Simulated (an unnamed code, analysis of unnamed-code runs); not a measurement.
# LaScO3 (Pnma), nudged elastic band: V_O hop (3.0 Å) (q = 0)

Wanted: path and barrier of a jump of O in LaScO3 (Pnma) at charge 0. The case: V_O hop (3.0 Å), in a cell of 40 host atoms with 1 O taken out.

Program: the unnamed code. Level of theory: plane-wave PAW DFT, PBE; nudged elastic band between two relaxed defect structures. Results are calculated unless marked as measured.

## Step 1: The starting structure

The cell holds 39 atoms: 8 La, 8 Sc and 23 O. Cell: a = 9.939 Å, b = 8.156 Å, c = 10.018 Å, α = 65.4°, β = 48.2°, γ = 66.4°. It derives from LaScO3 (space group Pnma). Nearest the centre at fractional (0.441, 0.258, 0.657): Sc11 at 1.47 Å, O34 at 1.52 Å, La2 at 2.18 Å, O24 at 2.55 Å, O32 at 2.63 Å, O18 at 2.78 Å, Sc10 at 3.08 Å, La6 at 3.19 Å.

The cell's shortest repeat is 8.2 Å.

## Step 2: Relaxation of the start point, charge 0

A barrier is counted from a minimum, so both ends are relaxed first. Small random displacements break the symmetry of the ideal sites, so that the defect can distort if it gains by it.

q0.start/input.yaml reads:

```yaml
crystal:
  lattice:
    - [0.0, 8.14383348, 5.69789441]
    - [5.83496955, 0.0, 5.69789441]
    - [5.83496955, 8.14383348, 0.0]
  atoms:
    - { symbol: La, position: [0.15377151, 0.85806603, 0.09622849] }
    - { symbol: La, position: [0.65377151, 0.35806603, 0.59622849] }
    - { symbol: La, position: [0.35806603, 0.15377151, 0.39193397] }
    - { symbol: La, position: [0.85806603, 0.65377151, 0.89193397] }
    - { symbol: La, position: [0.14193397, 0.34622849, 0.10806603] }
    - { symbol: La, position: [0.64193397, 0.84622849, 0.60806603] }
    - { symbol: La, position: [0.34622849, 0.64193397, 0.40377151] }
    - { symbol: La, position: [0.84622849, 0.14193397, 0.90377151] }
    - { symbol: Sc, position: [0.25, 0.75, 0.75] }
    - { symbol: Sc, position: [0.75, 0.25, 0.25] }
    - { symbol: Sc, position: [0.25, 0.25, 0.75] }
    - { symbol: Sc, position: [0.75, 0.75, 0.25] }
    - { symbol: Sc, position: [0.0, 0.5, 0.5] }
    - { symbol: Sc, position: [0.5, 0.0, 0.0] }
    - { symbol: Sc, position: [0.0, 0.0, 0.5] }
    - { symbol: Sc, position: [0.5, 0.5, 0.0] }
    - { symbol: O, position: [0.30693376, 0.59194801, 0.94306624] }
    - { symbol: O, position: [0.80693376, 0.09194801, 0.44306624] }
    - { symbol: O, position: [0.09194801, 0.30693376, 0.65805199] }
    - { symbol: O, position: [0.59194801, 0.80693376, 0.15805199] }
    - { symbol: O, position: [0.90805199, 0.69306624, 0.34194801] }
    - { symbol: O, position: [0.19306624, 0.90805199, 0.55693376] }
    - { symbol: O, position: [0.69306624, 0.40805199, 0.05693376] }
    - { symbol: O, position: [0.17650896, 0.52702004, 0.76964742] }
    - { symbol: O, position: [0.67650896, 0.02702004, 0.26964742] }
    - { symbol: O, position: [0.02702004, 0.17650896, 0.02682359] }
    - { symbol: O, position: [0.52702004, 0.67650896, 0.52682359] }
    - { symbol: O, position: [0.27682359, 0.51964742, 0.27702004] }
    - { symbol: O, position: [0.77682359, 0.01964742, 0.77702004] }
    - { symbol: O, position: [0.01964742, 0.27682359, 0.42650896] }
    - { symbol: O, position: [0.51964742, 0.77682359, 0.92650896] }
    - { symbol: O, position: [0.32349104, 0.97297996, 0.73035258] }
    - { symbol: O, position: [0.82349104, 0.47297996, 0.23035258] }
    - { symbol: O, position: [0.47297996, 0.32349104, 0.47317641] }
    - { symbol: O, position: [0.97297996, 0.82349104, 0.97317641] }
    - { symbol: O, position: [0.22317641, 0.98035258, 0.22297996] }
    - { symbol: O, position: [0.72317641, 0.48035258, 0.72297996] }
    - { symbol: O, position: [0.48035258, 0.22317641, 0.07349104] }
    - { symbol: O, position: [0.98035258, 0.72317641, 0.57349104] }
basis:
  ecutwfc: 420
  xc_grid: 2
hamiltonian:
  xc: pbe
kpoints:
  mp_grid: { grid: [1, 1, 1] }
scf:
  occupations: { method: fixed }
  max_iter: 60
output:
  forces: true
relax:
  f_tol: 0.015
  max_steps: 70
  random_displacement: { amplitude: 0.03, seed: 666 }
```

On the command line:

```bash
dft run input.yaml --threads 4 --pin off --max-ram 7536MiB --backend cpu --events-out ev --progress --plain --runs-dir out
```

Numbers of over 12 decimals in the logs are rounded to 6 here.

Log:

```text
[... repeated set-up lines and file paths are left out, and long positions are rounded to six places ...]
The last accepted step is kept in <dir> (removed where the run ends without a failure and the disk answers)
Engine: dft, aarch64-unknown-linux-gnu
Pseudopotentials: kind: paw
Pseudopotential: La, paw, valence charge 11, recommended cutoff 420 eV (normal), La.paw
Pseudopotential: Sc, paw, valence charge 11, recommended cutoff 420 eV (normal), Sc.paw
Pseudopotential: O, paw, valence charge 6, recommended cutoff 420 eV (normal), O.paw
Functional definition: PBE
  parameter kappa = 0.804
  parameter beta = 0.066725
  exchange = pbe_x(kappa = kappa, mu = beta*pi^2/3)
  correlation = pbe_c(beta = beta)
Crystal: 39 atoms, lattice volume = 541.517 Å³
Basis set: ecut = 420 eV, 10651 PW (Γ), exchange–correlation on 144×120×144 points (8 copies of the dense FFT grid, shifted against one another)
Bands: 196, of which v1, the nominal top of the filled ones, is band 157 counted from 1 (156 counted from 0)
Symmetry: 1 space group operations
k-points: 1
Non-local potential: La, projectors of the file, l = 0: 3, l = 1: 2, l = 2: 2, l = 3: 3
Non-local potential: Sc, projectors of the file, l = 0: 3, l = 1: 2, l = 2: 3, l = 3: 1
Non-local potential: O, projectors of the file, l = 0: 2, l = 1: 2, l = 2: 1
PAW form: soft (Blöchl's): semilocal exchange-correlation on the pseudo side does not see the compensation charge
PAW one-centre angular grid: La, 590 points (default); XC on 64 Gauss nodes
PAW one-centre angular grid: Sc, 590 points (default); XC on 64 Gauss nodes
PAW one-centre angular grid: O, 110 points (default); XC on 64 Gauss nodes
Initial density: superposition of atomic densities (neutral atoms: chi_scale 0, normalization atom), corrected by the library's trained network
Initial wavefunctions: pseudopotential atomic-orbital guess
Functional: x = pbe(κ = 0.804, μ = 0.219515), c = pbe(β = 0.066725)
SCF iter   1: F=—  HF=-80214.385386 eV  |F-HF|=—  |Δ(HF+E_count)|=         —  Δρ=5.01e-3  dr2=1.83e-1  ethr=1.77e-3  ⟨swp⟩=4.0  Hψ=668  notcnv=0  defer=36
preconditioner: auto → Resta (q_TF=auto, 2.491 Å⁻¹)  ε∞=5.5  [insulator: Δε(μ)=1.247 eV  Ē_g=11.521 eV  n_scr=130 (ndim 8)  ℏωp=24.4 eV  f_vac=0.000  ε∞_Penn≈5.5]
SCF iter   2: F=—  HF=-80214.352817 eV  |F-HF|=—  |Δ(HF+E_count)|=   3.26e-2  Δρ=2.60e-3  dr2=4.81e-2  ethr=5.83e-5  ⟨swp⟩=3.0  Hψ=289  notcnv=0  defer=37
SCF iter   3: F=—  HF=-80214.346105 eV  |F-HF|=—  |Δ(HF+E_count)|=   6.71e-3  Δρ=1.41e-3  dr2=1.37e-2  ethr=1.53e-5  ⟨swp⟩=4.0  Hψ=279  notcnv=0  defer=37
SCF iter   4: F=—  HF=-80214.343242 eV  |F-HF|=—  |Δ(HF+E_count)|=   2.86e-3  Δρ=3.32e-4  dr2=8.79e-4  ethr=4.38e-6  ⟨swp⟩=3.0  Hψ=310  notcnv=0  defer=37
SCF iter   5: F=—  HF=-80214.342409 eV  |F-HF|=—  |Δ(HF+E_count)|=   8.34e-4  Δρ=9.93e-5  dr2=6.05e-5  ethr=2.80e-7  ⟨swp⟩=3.0  Hψ=351  notcnv=0  defer=37
SCF iter   6: F=—  HF=-80214.342420 eV  |F-HF|=—  |Δ(HF+E_count)|=   1.12e-5  Δρ=6.51e-5  dr2=2.10e-5  ethr=1.93e-8  ⟨swp⟩=3.0  Hψ=322  notcnv=0  defer=37
SCF iter   7: F=-80214.342416 eV  HF=-80214.342417 eV  |F-HF|=1.31e-6  |Δ(HF+E_count)|=   2.39e-6  Δρ=2.35e-5  dr2=2.75e-6  ethr=1.79e-9  ⟨swp⟩=4.0  Hψ=806  notcnv=0
SCF 1 converged in 7 iterations: F = -80214.342416 eV  dr2 = 2.75e-6
  greatest PAW one-centre occupation: 0.998 electrons in one spin orbital (limit 2), on the Sc atom at site 15 (counted from 0), in its partial waves of l = 0
relax step   1: F+E_penalty+E_count = -80214.34241603 eV  Δ(F+E_penalty+E_count) = +0.000e0 eV  max|allowed force component| = 6.435e-1 eV/Å  Δτ_max = 0.0000 Å  (7 SCF iters, dr2 threshold 5.63e-6 eV, accepted)
[... the SCF cycles and remarks between the steps are left out from here to the last step ...]
relax step   2: F+E_penalty+E_count = -80214.36756330 eV  Δ(F+E_penalty+E_count) = -2.515e-2 eV  max|allowed force component| = 8.972e-1 eV/Å  Δτ_max = 0.1952 Å  (7 SCF iters, dr2 threshold 2.59e-5 eV, accepted)
relax step   3: F+E_penalty+E_count = -80214.64140038 eV  Δ(F+E_penalty+E_count) = -2.738e-1 eV  max|allowed force component| = 1.555e-1 eV/Å  Δτ_max = 0.1199 Å  (5 SCF iters, dr2 threshold 5.03e-5 eV, accepted)
relax step   4: F+E_penalty+E_count = -80214.64159256 eV  Δ(F+E_penalty+E_count) = -1.922e-4 eV  max|allowed force component| = 1.192e-1 eV/Å  Δτ_max = 0.0902 Å  (8 SCF iters, dr2 threshold 1.51e-6 eV, accepted)
relax step   5: F+E_penalty+E_count = -80214.65917923 eV  Δ(F+E_penalty+E_count) = -1.759e-2 eV  max|allowed force component| = 3.884e-2 eV/Å  Δτ_max = 0.0515 Å  (7 SCF iters, dr2 threshold 8.88e-7 eV, accepted)
relax step   6: F+E_penalty+E_count = -80214.65963436 eV  Δ(F+E_penalty+E_count) = -4.551e-4 eV  max|allowed force component| = 2.291e-2 eV/Å  Δτ_max = 0.0182 Å  (7 SCF iters, accepted)
SCF iter   1: F=—  HF=-80214.660865 eV  |F-HF|=—  |Δ(HF+E_count)|=         —  Δρ=3.77e-4  dr2=6.44e-4  ethr=2.69e-6  ⟨swp⟩=3.0  Hψ=333  notcnv=0  defer=37
SCF iter   2: F=—  HF=-80214.660819 eV  |F-HF|=—  |Δ(HF+E_count)|=   4.64e-5  Δρ=2.07e-4  dr2=2.12e-4  ethr=2.05e-7  ⟨swp⟩=2.0  Hψ=271  notcnv=0  defer=36
SCF iter   3: F=—  HF=-80214.660810 eV  |F-HF|=—  |Δ(HF+E_count)|=   9.11e-6  Δρ=1.34e-4  dr2=8.70e-5  ethr=6.77e-8  ⟨swp⟩=2.0  Hψ=280  notcnv=0  defer=32
SCF iter   4: F=—  HF=-80214.660081 eV  |F-HF|=—  |Δ(HF+E_count)|=   7.28e-4  Δρ=2.10e-5  dr2=1.97e-6  ethr=2.77e-8  ⟨swp⟩=2.0  Hψ=279  notcnv=0  defer=32
SCF iter   5: F=—  HF=-80214.660082 eV  |F-HF|=—  |Δ(HF+E_count)|=   5.36e-7  Δρ=5.84e-6  dr2=1.42e-7  ethr=6.28e-10  ⟨swp⟩=2.0  Hψ=234  notcnv=0  defer=32
SCF iter   6: F=-80214.660082 eV  HF=-80214.660082 eV  |F-HF|=1.23e-8  |Δ(HF+E_count)|=   1.01e-7  Δρ=2.50e-6  dr2=2.88e-8  ethr=3.18e-11  ⟨swp⟩=5.0  Hψ=662  notcnv=0
SCF 7 converged in 6 iterations: F = -80214.660082 eV  dr2 = 2.88e-8
relax step   7: F+E_penalty+E_count = -80214.66008201 eV  Δ(F+E_penalty+E_count) = -4.477e-4 eV  max|allowed force component| = 3.726e-3 eV/Å  Δτ_max = 0.0103 Å  (6 SCF iters, accepted)
SCF converged after 6 iterations
Free energy (F): -80214.660082 eV
Harris-Foulkes:  -80214.660082 eV  (|F-HF|=1.23e-8)
Internal energy: -80214.660082 eV  (E = F + TS)
E sigma→0 (E₀):  -80214.660082 eV
Fermi energy:    12.514742 eV
--- Per-component energies (eV) ---
  E_band       = -1035.227006
  E_kinetic    = 7686.664439
  E_local      = -15793.015123  (includes V_loc(G=0)·N_el)
  E_nonlocal   = 2499.106333
  E_hartree    = 5618.799891
  E_xc         = -3678.564275
  E_vxc        = -4421.548334  (∫ρ·V_xc dr)
  E_paw        = -54602.782186  (= ΣΔE_a)
  E_vpaw       = -2244.096136  (= ΣTr[D̂ρ^β])
  E_aug_tail   = 0.056304  (compensation charges beyond the density's cutoff)
  E_ewald      = -21944.925465
  E_smearing   = -0.000000  (= −TS)
  E_closure    = 0.000000  (closes the sum)
  Σ components = -80214.660082   (vs F -80214.660082, Δ=0.00e0)
--- Forces (eV/Å), atoms counted from 1 ---
  atom   1  La     0.00030828     0.00027080    -0.00015105
  atom   2  La     0.00366496    -0.00031138    -0.00108490
  atom   3  La    -0.00282223     0.00121874    -0.00119454
  atom   4  La    -0.00304899    -0.00181908    -0.00051924
  atom   5  La     0.00096465     0.00006239     0.00034766
  atom   6  La     0.00002285    -0.00054001     0.00303068
  atom   7  La    -0.00103639    -0.00003849     0.00128446
  atom   8  La    -0.00070168    -0.00028334     0.00121638
  atom   9  Sc     0.00043682    -0.00097802    -0.00231978
  atom  10  Sc    -0.00198127    -0.00372580    -0.00071473
  atom  11  Sc    -0.00004443    -0.00043996     0.00271347
  atom  12  Sc     0.00014820    -0.00018720     0.00044553
  atom  13  Sc     0.00010574     0.00080420     0.00007795
  atom  14  Sc    -0.00039368     0.00019710     0.00283361
  atom  15  Sc    -0.00278923     0.00343573    -0.00111812
  atom  16  Sc     0.00007265     0.00069641    -0.00249694
  atom  17  O      0.00111470     0.00002437     0.00112596
  atom  18  O      0.00154758     0.00071552    -0.00160236
  atom  19  O      0.00001510    -0.00030183    -0.00151400
  atom  20  O      0.00039706     0.00022670    -0.00209511
  atom  21  O      0.00134990    -0.00028760    -0.00137742
  atom  22  O      0.00079162    -0.00074236     0.00059980
  atom  23  O      0.00020223     0.00139701    -0.00000065
  atom  24  O     -0.00102389     0.00159442     0.00103715
  atom  25  O      0.00071538     0.00093046     0.00261880
  atom  26  O     -0.00149039     0.00115624    -0.00004331
  atom  27  O     -0.00020277     0.00062903    -0.00107674
  atom  28  O     -0.00113321    -0.00089604    -0.00109879
  atom  29  O      0.00194425     0.00029352     0.00000041
  atom  30  O      0.00155459    -0.00045417     0.00064103
  atom  31  O     -0.00033205     0.00001780    -0.00143166
  atom  32  O     -0.00068029    -0.00013777    -0.00071014
  atom  33  O      0.00186051     0.00063607     0.00054468
  atom  34  O      0.00244966    -0.00059968     0.00049639
  atom  35  O     -0.00131935     0.00098546    -0.00019338
  atom  36  O     -0.00116675    -0.00110267    -0.00016904
  atom  37  O      0.00099091    -0.00040058    -0.00093038
  atom  38  O     -0.00083116    -0.00113645     0.00102413
  atom  39  O      0.00033388    -0.00090542     0.00180009
  max |Σ_I F_I| component: 6.21e-6 eV/Å
--- Relaxed structure (7 steps of the walk, 7 accepted, 0 SCFs on fresh bases) ---
  F+E_penalty+E_count = -80214.66008201 eV   max|allowed force component| = 3.726e-3 eV/Å
  atoms:
    - { symbol: La, position: [0.159569, 0.865220, 0.090190] }
    - { symbol: La, position: [0.659257, 0.357027, 0.590518] }
    - { symbol: La, position: [0.352938, 0.154790, 0.391619] }
    - { symbol: La, position: [0.858130, 0.649565, 0.896845] }
    - { symbol: La, position: [0.137432, 0.344117, 0.112325] }
    - { symbol: La, position: [0.638162, 0.855807, 0.611611] }
    - { symbol: La, position: [0.348645, 0.636706, 0.408675] }
    - { symbol: La, position: [0.841102, 0.144256, 0.901114] }
    - { symbol: Sc, position: [0.250024, 0.748234, 0.752166] }
    - { symbol: Sc, position: [0.748493, 0.249823, 0.248456] }
    - { symbol: Sc, position: [0.243286, 0.249899, 0.750784] }
    - { symbol: Sc, position: [0.751517, 0.752004, 0.250910] }
    - { symbol: Sc, position: [-0.001141, 0.504681, 0.498236] }
    - { symbol: Sc, position: [0.498974, -0.005785, 0.006486] }
    - { symbol: Sc, position: [0.001312, -0.002975, 0.501275] }
    - { symbol: Sc, position: [0.497601, 0.500667, -0.000258] }
    - { symbol: O, position: [0.301643, 0.592614, 0.948121] }
    - { symbol: O, position: [0.814228, 0.094205, 0.435526] }
    - { symbol: O, position: [0.091960, 0.306495, 0.658297] }
    - { symbol: O, position: [0.591468, 0.806992, 0.157796] }
    - { symbol: O, position: [0.907802, 0.696113, 0.341960] }
    - { symbol: O, position: [0.193876, 0.904343, 0.556679] }
    - { symbol: O, position: [0.693074, 0.405136, 0.055890] }
    - { symbol: O, position: [0.176074, 0.521949, 0.775105] }
    - { symbol: O, position: [0.670618, 0.030809, 0.268891] }
    - { symbol: O, position: [0.030125, 0.178129, 0.028250] }
    - { symbol: O, position: [0.525880, 0.672490, 0.526369] }
    - { symbol: O, position: [0.280977, 0.516070, 0.281555] }
    - { symbol: O, position: [0.769048, 0.032831, 0.771075] }
    - { symbol: O, position: [0.027590, 0.274045, 0.426677] }
    - { symbol: O, position: [0.520634, 0.774663, 0.926629] }
    - { symbol: O, position: [0.323094, 0.972136, 0.729201] }
    - { symbol: O, position: [0.823062, 0.478542, 0.222181] }
    - { symbol: O, position: [0.478663, 0.323151, 0.480708] }
    - { symbol: O, position: [0.968184, 0.828812, 0.968798] }
    - { symbol: O, position: [0.221514, 0.986765, 0.219618] }
    - { symbol: O, position: [0.723411, 0.474968, 0.723863] }
    - { symbol: O, position: [0.474659, 0.223377, 0.073681] }
    - { symbol: O, position: [0.980874, 0.720581, 0.579135] }
```

The job ended after 30 s (4 threads of Arm Neoverse N1, shared host; peak memory 0.76 GiB).

Relaxation path:

```tsv
step	energy less that of the first step (eV)	largest force component (eV/Å)
1	0.0000	0.6435
2	-0.0251	0.8972
3	-0.2990	0.1555
4	-0.2992	0.1192
5	-0.3168	0.0388
6	-0.3172	0.0229
7	-0.3177	0.0037
```

The atoms that moved most (Å, from the sites as typed, ahead of the random displacement, the mean shift of all atoms taken out):

```tsv
atom	dx	dy	dz	length
O29	0.039	-0.110	0.032	0.121
O34	0.039	0.110	0.031	0.120
La6	0.073	0.000	0.034	0.081
O33	-0.018	-0.068	0.030	0.077
O30	-0.018	0.068	0.030	0.077
La1	0.003	0.000	0.075	0.075
O35	0.002	-0.073	0.004	0.073
O28	0.002	0.073	0.004	0.073
```

Final coordinates:

```xyz
39
Lattice="0.0000 8.1438 5.6979 5.8350 0.0000 5.6979 5.8350 8.1438 0.0000" Properties=species:S:1:pos:R:3 pbc="T T T"
La    5.5748    2.0340    5.8391
La    5.5289   10.1780    5.7907
La    3.1883    6.0635    2.8930
La    9.0233   14.2922    8.5907
La    2.6633    2.0340    2.7438
La    8.5623   10.1779    8.5125
La    6.0998    6.1675    5.6144
La    6.0997   14.1883    5.6145
Sc    8.7548    8.1617    5.6880
Sc    2.9074    8.1190    5.6883
Sc    5.8390    8.0955    2.8101
Sc    5.8520    8.1636    8.5669
Sc    5.8520    4.0483    2.8691
Sc    0.0041    4.1164    2.8101
Sc    2.9076    4.0930   -0.0095
Sc    2.9199    4.0503    5.6880
O     8.9901   10.1779    5.0954
O     3.0910   10.1778    5.1762
O     5.6295    6.1100    2.2704
O     5.6295    6.1019    7.9683
O     6.0571   10.1779    9.1389
O     8.5250    6.1124    6.2575
O     2.6901    6.0994    6.2575
O     7.5683    7.7462    3.9773
O     1.7487    7.6512    3.9967
O     1.2042    0.4754    1.1866
O     6.9953    8.5693    6.8282
O     4.6541    4.5812    4.5415
O     4.6908   12.5425    4.5690
O     4.0887    3.6995    1.7187
O     9.9270   11.7863    7.3805
O     9.9273    8.5697    7.3801
O     4.0887    8.5123    7.4164
O     4.6905    7.8130    4.5687
O    10.4890   15.7745   10.2391
O     7.0392    3.5925    6.8846
O     6.9951   11.7864    6.8282
O     1.7333    4.4656    3.9773
O     7.5838   12.7045    9.6947
```

Neighbours of O34 at the end:

```tsv
atom	distance (Å)
Sc11	2.119
Sc10	2.128
La7	2.406
La2	2.791
La3	2.850
O18	2.919
O24	2.939
O33	2.993
O25	3.001
O19	3.011
O32	3.043
```

This step gave:

```yaml
free_energy: -80214.6601 eV
largest_move_from_the_ideal_geometry_of_this_structure_a_common_shift_of_the_far_atoms_taken_out: 0.1206 Å
```

The relaxation gained 0.318 eV and ended with a largest force component of 0.0037 eV/Å.

[end of part 1 of 4]

[Logs are printed without paths, hosts, clocks, repeated set-up lines and the standing remarks that a program may print on its own settings, such as how far it seeks lower states.]

[Hosts, paths, dates, database ids (printed as entryN), source tags and the programs' standing remarks are cut or masked in the printed files.]
